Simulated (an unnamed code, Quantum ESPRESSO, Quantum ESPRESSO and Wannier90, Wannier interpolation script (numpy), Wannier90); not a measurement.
**AlPt: spin Hall conductivity from Wannier functions**

Aim: the intrinsic spin Hall conductivity of AlPt and its change with filling.

Method: PBEsol, plane waves, spinors with spin–orbit coupling; Wannier interpolation, in Quantum ESPRESSO and Wannier90.

**1. The starting structure**

Symmetry: Pm-3m, No. 221, cubic system. Conventional cell: a = 3.092 Å, b = 3.092 Å, c = 3.092 Å, α = 90.00°, β = 90.00°, γ = 90.00°. Nearest to Al lie 8 Pt at 2.68 Å. Nearest to Pt lie 8 Al at 2.68 Å. Farther neighbours are not listed.

As a file:

```cif
data_structure
_symmetry_space_group_name_H-M 'P 1'
_symmetry_Int_Tables_number 1
_cell_length_a 3.0915
_cell_length_b 3.0915
_cell_length_c 3.0915
_cell_angle_alpha 90.000
_cell_angle_beta 90.000
_cell_angle_gamma 90.000
_cell_volume 29.55
loop_
_atom_site_label
_atom_site_type_symbol
_atom_site_fract_x
_atom_site_fract_y
_atom_site_fract_z
_atom_site_occupancy
Al1 Al 0.00000 0.00000 0.00000 1
Pt2 Pt 0.50000 0.50000 0.50000 1
```

The cell is taken from the Materials Project. The cell comes from a database of computed structures and need not be a phase that has been made.

**2. SCF on spinors**

A spin Hall current needs spin–orbit coupling here, so the states are spinors from the start. The run fixes the density and the energy scale for the windows of the Wannier step.

File scf.in:

```
&control
  calculation = 'scf', prefix = 'w', outdir = './tmp', pseudo_dir = './pseudo'
/
&system
  ibrav = 0, nat = 2, ntyp = 2
  ecutwfc = 71
  occupations = 'smearing', smearing = 'fd', degauss = 0.003675
  nbnd = 37
  noncolin = .true., lspinorb = .true.
/
&electrons
  conv_thr = 1e-09, mixing_beta = 0.4, mixing_mode = 'plain', electron_maxstep = 100
/
CELL_PARAMETERS angstrom
 3.09154600 0.00000000 0.00000000
 0.00000000 3.09154600 0.00000000
 0.00000000 0.00000000 3.09154600
ATOMIC_SPECIES
 Al 1.0 Al.upf
 Pt 1.0 Pt.upf
ATOMIC_POSITIONS crystal
 Al 0.00000000 0.00000000 0.00000000
 Pt 0.50000000 0.50000000 0.50000000
K_POINTS automatic
 7 7 7 0 0 0
```

Launch:

```bash
OMP_NUM_THREADS=1 mpirun -n 2 pw.x -nk 2 -in scf.in > scf.out
```

What it wrote:

```text
[excerpt: banner, timings and solver notes left out]
Program PWSCF v.7.5 starts
     bravais-lattice index     =            0
     lattice parameter (alat)  =       5.8422  a.u.
     unit-cell volume          =     199.3994 (a.u.)^3
     number of atoms/cell      =            2
     number of atomic types    =            2
     number of electrons       =        21.00
     number of Kohn-Sham states=           37
     kinetic-energy cutoff     =      71.0000  Ry
     charge density cutoff     =     284.0000  Ry
     scf convergence threshold =      1.0E-09
     mixing beta               =       0.4000
     number of iterations used =            8  plain     mixing
     Exchange-correlation= PBESOL
                           (   1   4  10   8   0   0   0)
     Non magnetic calculation with spin-orbit
     celldm(1)=   5.842175  celldm(2)=   0.000000  celldm(3)=   0.000000
     celldm(4)=   0.000000  celldm(5)=   0.000000  celldm(6)=   0.000000
     crystal axes: (cart. coord. in units of alat)
               a(1) = (   1.000000   0.000000   0.000000 )
               a(2) = (   0.000000   1.000000   0.000000 )
               a(3) = (   0.000000   0.000000   1.000000 )
     reciprocal axes: (cart. coord. in units 2 pi/alat)
               b(1) = (  1.000000  0.000000  0.000000 )
               b(2) = (  0.000000  1.000000  0.000000 )
               b(3) = (  0.000000  0.000000  1.000000 )
     PseudoPot. # 1 for Al read from file:
     ./pseudo/Al.upf
     Pseudo is Norm-conserving + core correction, Zval =  3.0
     Generated using ONCVPSP code by D. R. Hamann
     PseudoPot. # 2 for Pt read from file:
     ./pseudo/Pt.upf
     Pseudo is Norm-conserving + core correction, Zval = 18.0
     Generated using ONCVPSP code by D. R. Hamann
     atomic species   valence    mass     pseudopotential
     Al                3.00     1.00000     Al( 1.00)
     Pt               18.00     1.00000     Pt( 1.00)
     48 Sym. Ops., with inversion, found
   Cartesian axes
     site n.     atom                  positions (alat units)
         1        Al     tau(   1) = (   0.0000000   0.0000000   0.0000000  )
         2        Pt     tau(   2) = (   0.5000000   0.5000000   0.5000000  )
     number of k points=    20  Fermi-Dirac smearing, width (Ry)=  0.0037
                       cart. coord. in units 2pi/alat
        k(    1) = (   0.0000000   0.0000000   0.0000000), wk =   0.0029155
        k(    2) = (   0.0000000   0.0000000   0.1428571), wk =   0.0174927
[... cut ...]
     8.9719   8.9719  11.2849  11.2849  11.9002  11.9002  12.5173  12.5173
    13.5263  13.5263  13.6543  13.6543  19.6029  19.6029  19.6069  19.6069
    19.8209  19.8209  24.0496  24.0496  25.7265  25.7265  26.2238  26.2238
    32.5416  32.5417  32.7109  32.7109  32.7574
          k = 0.2857 0.2857 0.4286 (  2019 PWs)   bands (ev):
   -81.8888 -81.8888 -47.2054 -47.2054 -32.2316 -32.2316 -32.2062 -32.2062
     9.6797   9.6797  10.9469  10.9469  11.4462  11.4462  12.8410  12.8410
    13.6975  13.6975  14.9300  14.9300  17.1785  17.1785  20.2026  20.2026
    21.3587  21.3587  22.6621  22.6621  23.6267  23.6267  26.6217  26.6217
    30.5188  30.5188  33.2650  33.2650  35.0149
          k = 0.2857 0.4286 0.4286 (  2011 PWs)   bands (ev):
   -81.8881 -81.8881 -47.2083 -47.2083 -32.2405 -32.2405 -32.2153 -32.2153
     9.8517   9.8517  10.8087  10.8087  11.2687  11.2687  13.2736  13.2736
    14.8680  14.8680  15.6152  15.6152  17.5255  17.5255  18.7708  18.7708
    19.6554  19.6554  22.9309  22.9309  24.2267  24.2267  25.2364  25.2364
    27.7093  27.7093  34.9883  34.9884  37.3061
          k = 0.4286 0.4286 0.4286 (  1995 PWs)   bands (ev):
   -81.8872 -81.8872 -47.2112 -47.2112 -32.2369 -32.2369 -32.2364 -32.2364
    10.1809  10.1809  10.3924  10.3924  10.8352  10.8352  14.8648  14.8648
    15.1569  15.1569  16.6278  16.6278  17.9923  17.9923  18.6598  18.6598
    19.3078  19.3078  22.2600  22.2600  23.2124  23.2124  23.3189  23.3189
    24.8451  24.8451  38.4642  38.4680  38.4713
     the Fermi energy is    17.0757 ev
!    total energy              =    -266.33057595 Ry
     estimated scf accuracy    <          1.3E-10 Ry
     smearing contrib. (-TS)   =      -0.00026914 Ry
     internal energy E=F+TS    =    -266.33030681 Ry
     The total energy is F=E-TS. E is the sum of the following terms:
     one-electron contribution =     -99.93118007 Ry
     hartree contribution      =      59.85272310 Ry
     xc contribution           =     -49.70302979 Ry
     ewald contribution        =    -176.54882005 Ry
     convergence has been achieved in   8 iterations
     XML data file, charge density, pseudopotentials, collected wavefunctions
     Called by init_run:
     Called by electrons:
     Called by c_bands:
     Called by *egterg:
     Called by h_psi:
                                        0.00s GPU  (     396 calls)
     General routines
     Parallel routines
=------------------------------------------------------------------------------=
   JOB DONE.
=------------------------------------------------------------------------------=
=------------------------------------------------------------------------------=
   JOB DONE.
=------------------------------------------------------------------------------=
```

Elapsed: 14 s, on 2 MPI ranks of Arm Neoverse V2, shared host.

Numbers from this step:

* Fermi energy: 17.08 eV

The run, held to time reversal, converged; its Fermi energy lies at 17.08 eV on this program's zero.

**3. Reference path**

A path that lies mostly off the mesh serves as the test of the interpolation.

File bands.in:

```
&control
  calculation = 'bands', prefix = 'w', outdir = './tmp', pseudo_dir = './pseudo', verbosity = 'low'
/
&system
  ibrav = 0, nat = 2, ntyp = 2
  ecutwfc = 71
  occupations = 'smearing', smearing = 'fd', degauss = 0.003675
  nbnd = 37
  noncolin = .true., lspinorb = .true.
/
&electrons
  conv_thr = 1e-09, mixing_beta = 0.4, mixing_mode = 'plain', electron_maxstep = 100, diago_full_acc = .true.
/
CELL_PARAMETERS angstrom
 3.09154600 0.00000000 0.00000000
 0.00000000 3.09154600 0.00000000
 0.00000000 0.00000000 3.09154600
ATOMIC_SPECIES
 Al 1.0 Al.upf
 Pt 1.0 Pt.upf
ATOMIC_POSITIONS crystal
 Al 0.00000000 0.00000000 0.00000000
 Pt 0.50000000 0.50000000 0.50000000
K_POINTS crystal_b
6
 0.00000000 0.00000000 0.00000000 10
 0.00000000 0.50000000 0.00000000 10
 0.50000000 0.50000000 0.00000000 10
 0.00000000 0.00000000 0.00000000 10
 0.50000000 0.50000000 0.50000000 10
 0.00000000 0.50000000 0.00000000 10
```

Launch:

```bash
OMP_NUM_THREADS=1 mpirun -n 2 pw.x -nk 2 -in bands.in > bands.out
```

What it wrote:

```text
[excerpt: banner, timings and solver notes left out]
[banner, memory and clock lines left out]
     bravais-lattice index     =            0
     lattice parameter (alat)  =       5.8422  a.u.
     unit-cell volume          =     199.3994 (a.u.)^3
     number of atoms/cell      =            2
     number of atomic types    =            2
     number of electrons       =        21.00
     number of Kohn-Sham states=           37
     kinetic-energy cutoff     =      71.0000  Ry
     charge density cutoff     =     284.0000  Ry
     Exchange-correlation= PBESOL
[...]
28.3754  28.3754  29.7374  29.7374  33.3738
          k = 0.0000 0.5000 0.0000 (  2040 PWs)   bands (ev):
   -81.8914 -81.8914 -47.1951 -47.1951 -32.2253 -32.2253 -32.1489 -32.1489
     8.7426   8.7426   9.8393   9.8393  11.6465  11.6465  12.4793  12.4793
    13.1022  13.1022  14.5954  14.5954  16.0607  16.0607  23.0237  23.0237
    24.8494  24.8494  25.8181  25.8181  26.9253  26.9253  27.1487  27.1487
    27.6322  27.6322  28.9339  28.9339  33.4484
     XML data file, pseudopotentials, collected wavefunctions
                                        0.00s GPU  (    1282 calls)
                                        0.00s GPU  (    1282 calls)
```

The job ended after 32 s (2 MPI ranks).

**4. Non-self-consistent run**

This interface needs every point of a uniform mesh, without symmetry, and many empty states for the outer window.

File nscf.in:

```
&control
  calculation = 'nscf', prefix = 'w', outdir = './tmp', pseudo_dir = './pseudo', verbosity = 'low'
/
&system
  ibrav = 0, nat = 2, ntyp = 2
  ecutwfc = 71
  occupations = 'smearing', smearing = 'fd', degauss = 0.003675
  nbnd = 62
  noncolin = .true., lspinorb = .true.
  nosym = .true., noinv = .true.
/
&electrons
  conv_thr = 1e-09, mixing_beta = 0.4, mixing_mode = 'plain', electron_maxstep = 100, diago_full_acc = .true.
/
CELL_PARAMETERS angstrom
 3.09154600 0.00000000 0.00000000
 0.00000000 3.09154600 0.00000000
 0.00000000 0.00000000 3.09154600
ATOMIC_SPECIES
 Al 1.0 Al.upf
 Pt 1.0 Pt.upf
ATOMIC_POSITIONS crystal
 Al 0.00000000 0.00000000 0.00000000
 Pt 0.50000000 0.50000000 0.50000000
K_POINTS crystal
125
 0.0000000000 0.0000000000 0.0000000000 0.00800000
 0.0000000000 0.0000000000 0.2000000000 0.00800000
 0.0000000000 0.0000000000 0.4000000000 0.00800000
 ... (the rest of the uniform mesh)
```

Launch:

```bash
OMP_NUM_THREADS=1 mpirun -n 2 pw.x -nk 2 -in nscf.in > nscf.out
```

What it wrote:

```text
[excerpt: banner, timings and solver notes left out]
[banner, memory and clock lines left out]
     bravais-lattice index     =            0
     lattice parameter (alat)  =       5.8422  a.u.
     unit-cell volume          =     199.3994 (a.u.)^3
     number of atoms/cell      =            2
     number of atomic types    =            2
     number of electrons       =        21.00
     number of Kohn-Sham states=           62
     kinetic-energy cutoff     =      71.0000  Ry
     charge density cutoff     =     284.0000  Ry
[...]
Dense  grid:    16135 G-vectors     FFT dimensions: (  32,  32,  32)
     The potential is recalculated from file :
     ./tmp/w.save/charge-density
     Starting wfcs are   28 randomized atomic wfcs +   34 random wfcs
     Band Structure Calculation
     End of band structure calculation
     Number of k-points >= 100: set verbosity='high' to print the bands.
     the Fermi energy is    16.8762 ev
     (compare with:    17.0757 eV, computed in scf)
     XML data file, pseudopotentials, collected wavefunctions
                                        0.00s GPU  (    2643 calls)
                                        0.00s GPU  (    2643 calls)
```

The job ended after 2.6 min (2 MPI ranks; 5.2 min of CPU time).

**5. Overlaps, projections and spin matrices**

Overlaps between neighbouring points give spreads and the position operator; the spin matrices serve the spin current.

File pw2wan.in:

```
&inputpp
  outdir = './tmp', prefix = 'w', seedname = 'w'
  write_mmn = .true., write_amn = .true., write_spn = .true., spn_formatted = .true.
/
```

Launch:

```bash
OMP_NUM_THREADS=1 mpirun -n 2 pw2wannier90.x -in pw2wan.in > pw2wannier90.out
```

What it wrote:

```text
[excerpt: banner, timings and solver notes left out]
[banner, memory and clock lines left out]
     Reading nscf_save data
     ./tmp/w.save/
     IMPORTANT: XC functional enforced from input :
     Exchange-correlation= PBESOL
                           (   1   4  10   8   0   0   0)
     Any further DFT definition will be discarded
     Please, verify this is what you really want
     Reading collected, re-writing distributed wavefunctions
      Spin CASE ( non-collinear )
  Wannier mode is: standalone
  -----------------
  *** Reading nnkp
  -----------------
[...]
0.000000    0.000000    0.000000  1  1  1    1.000000
[... cut ...]
  *** Compute  A projections
  Number of local k points =      125
  AMN calculated
  ---------------
  *** Compute  M
  ---------------
  Number of local k points =      125
  MMN calculated
  ------------------
  *** Compute  Spin
  ------------------
  Number of local k points =      125
  SPIN calculated
  *** Orbital terms are not computed
  *** SHC terms are not computed
  ----------------
  *** Write bands
  ----------------
  *** Plot info is not printed
  *** Parity info is not printed
  ------------
  *** Stop pp
  ------------
     Internal routines:
     Internal routines:
```

Elapsed: 36 s, on 2 MPI ranks.

**6. Wannier90**

The subspace is chosen for smoothness across the zone with the frozen states kept; with no localisation steps the functions are the projections of the trial orbitals on that subspace.

File w.win:

```
num_wann = 26
num_bands = 54
exclude_bands = 1-8
dis_win_max = 49.78
dis_froz_max = 20.08
dis_num_iter = 100
dis_conv_tol = 1e-7
dis_mix_ratio = 0.8
num_iter = 0
conv_tol = 1e-6
conv_window = 4
num_print_cycles = 50
guiding_centres = true
spinors = true
spn_formatted = true
write_u_matrices = true
begin projections
f=0.000000,0.000000,0.000000:s;p
f=0.500000,0.500000,0.500000:s;p;d
end projections
begin unit_cell_cart
ang
 3.09154600 0.00000000 0.00000000
 0.00000000 3.09154600 0.00000000
 0.00000000 0.00000000 3.09154600
end unit_cell_cart
begin atoms_frac
Al 0.00000000 0.00000000 0.00000000
Pt 0.50000000 0.50000000 0.50000000
end atoms_frac
mp_grid = 5 5 5
begin kpoints
 0.0000000000 0.0000000000 0.0000000000
 0.0000000000 0.0000000000 0.2000000000
 0.0000000000 0.0000000000 0.4000000000
 ... (the rest of the uniform mesh)
end kpoints
```

Launch:

```bash
OMP_NUM_THREADS=1 mpirun -n 2 wannier90.x w > wannier90.out
```

What it wrote:

```text
[excerpt: banners, tables of k-points and intermediate centres left out]
                                    SYSTEM
                                    ------
                              Lattice Vectors (Ang)
                    a_1     3.091546   0.000000   0.000000
                    a_2     0.000000   3.091546   0.000000
                    a_3     0.000000   0.000000   3.091546
                   Unit Cell Volume:      29.54794  (Ang^3)
                        Reciprocal-Space Vectors (Ang^-1)
                    b_1     2.032376   0.000000   0.000000
                    b_2     0.000000   2.032376   0.000000
                    b_3     0.000000   0.000000   2.032376
 *----------------------------------------------------------------------------*
 |   Site       Fractional Coordinate          Cartesian Coordinate (Ang)     |
 +----------------------------------------------------------------------------+
 | al   1   0.00000   0.00000   0.00000   |    0.00000   0.00000   0.00000    |
 | pt   1   0.50000   0.50000   0.50000   |    1.54577   1.54577   1.54577    |
 *----------------------------------------------------------------------------*
                                ------------
                                K-POINT GRID
                                ------------
             Grid size =  5 x  5 x  5      Total points =  125
 *---------------------------------- MAIN ------------------------------------*
 |  Number of Wannier Functions               :                26             |
 |  Number of Objective Wannier Functions     :                26             |
 |  Number of input Bloch states              :                54             |
[... cut ...]
 *------------------------------- WANNIERISE ---------------------------------*
[... further iterations ...]
 | Iter  Delta Spread     RMS Gradient      Spread (Ang^2)            |<-- CONV
 +--------------------------------------------------------------------+<-- CONV
 Initial State
      0     0.398E+02     0.0000000000       39.8164334934             <-- CONV
 Final State
  WF centre and spread    1  (  0.000000,  0.000000, -0.000000 )     1.59255248
  WF centre and spread    2  (  0.000000,  0.000000,  0.000000 )     1.59255248
  WF centre and spread    3  (  0.000000,  0.000000,  0.000000 )     1.63944216
  WF centre and spread    4  ( -0.000000,  0.000000, -0.000000 )     1.63944216
  WF centre and spread    5  ( -0.000000,  0.000000, -0.000000 )     1.63944277
  WF centre and spread    6  ( -0.000000, -0.000000,  0.000000 )     1.63944277
  WF centre and spread    7  (  0.000000, -0.000000,  0.000000 )     1.63944277
  WF centre and spread    8  ( -0.000000,  0.000000,  0.000000 )     1.63944277
  WF centre and spread    9  (  1.545773,  1.545773,  1.545773 )     2.09326861
  WF centre and spread   10  (  1.545773,  1.545773,  1.545773 )     2.09326861
  WF centre and spread   11  (  1.545773,  1.545773,  1.545773 )     2.25835203
  WF centre and spread   12  (  1.545773,  1.545773,  1.545773 )     2.25835203
  WF centre and spread   13  (  1.545773,  1.545773,  1.545773 )     2.25837267
  WF centre and spread   14  (  1.545773,  1.545773,  1.545773 )     2.25837267
  WF centre and spread   15  (  1.545773,  1.545773,  1.545773 )     2.25837267
  WF centre and spread   16  (  1.545773,  1.545773,  1.545773 )     2.25837266
  WF centre and spread   17  (  1.545773,  1.545773,  1.545773 )     0.89249181
  WF centre and spread   18  (  1.545773,  1.545773,  1.545773 )     0.89249181
  WF centre and spread   19  (  1.545773,  1.545773,  1.545773 )     0.91466207
  WF centre and spread   20  (  1.545773,  1.545773,  1.545773 )     0.91466207
  WF centre and spread   21  (  1.545773,  1.545773,  1.545773 )     0.91466207
  WF centre and spread   22  (  1.545773,  1.545773,  1.545773 )     0.91466207
  WF centre and spread   23  (  1.545773,  1.545773,  1.545773 )     0.89249196
  WF centre and spread   24  (  1.545773,  1.545773,  1.545773 )     0.89249196
  WF centre and spread   25  (  1.545773,  1.545773,  1.545773 )     0.91466267
  WF centre and spread   26  (  1.545773,  1.545773,  1.545773 )     0.91466267
  Sum of centres and spreads ( 27.823914, 27.823914, 27.823914 )    39.81643349
         Spreads (Ang^2)       Omega I      =    23.438584638
        ================       Omega D      =     0.000701268
                               Omega OD     =    16.377147587
    Final Spread (Ang^2)       Omega Total  =    39.816433493
 Writing checkpoint file w.chk... done
 *---------------------------------------------------------------------------*
 |                               PLOTTING                                    |
 *---------------------------------------------------------------------------*
 All done: wannier90 exiting
```

This step gave:

```yaml
gauge_invariant_spread: 23.44 Å²
diagonal_spread: 7.01e-4 Å²
off_diagonal_spread: 16.38 Å²
total_spread: 39.82 Å²
```

[end of part 1 of 2]

[Logs and program files are shortened in this print: banners, set-up blocks, solver, clock and traceback lines can be left out without a mark of their own.]

[Logs are printed without paths, hosts, clocks, repeated set-up lines and the standing remarks that a program may print on its own settings, such as how far it seeks lower states.]

[Hosts, paths, dates, database ids (printed as entryN), source tags and the programs' standing remarks are cut or masked in the printed files.]

[Where a cell is said to come from a database of computed structures, the database is the Materials Project.]

[Lattice constants of own cells that a recipe calls measured were typed without a cited source.]
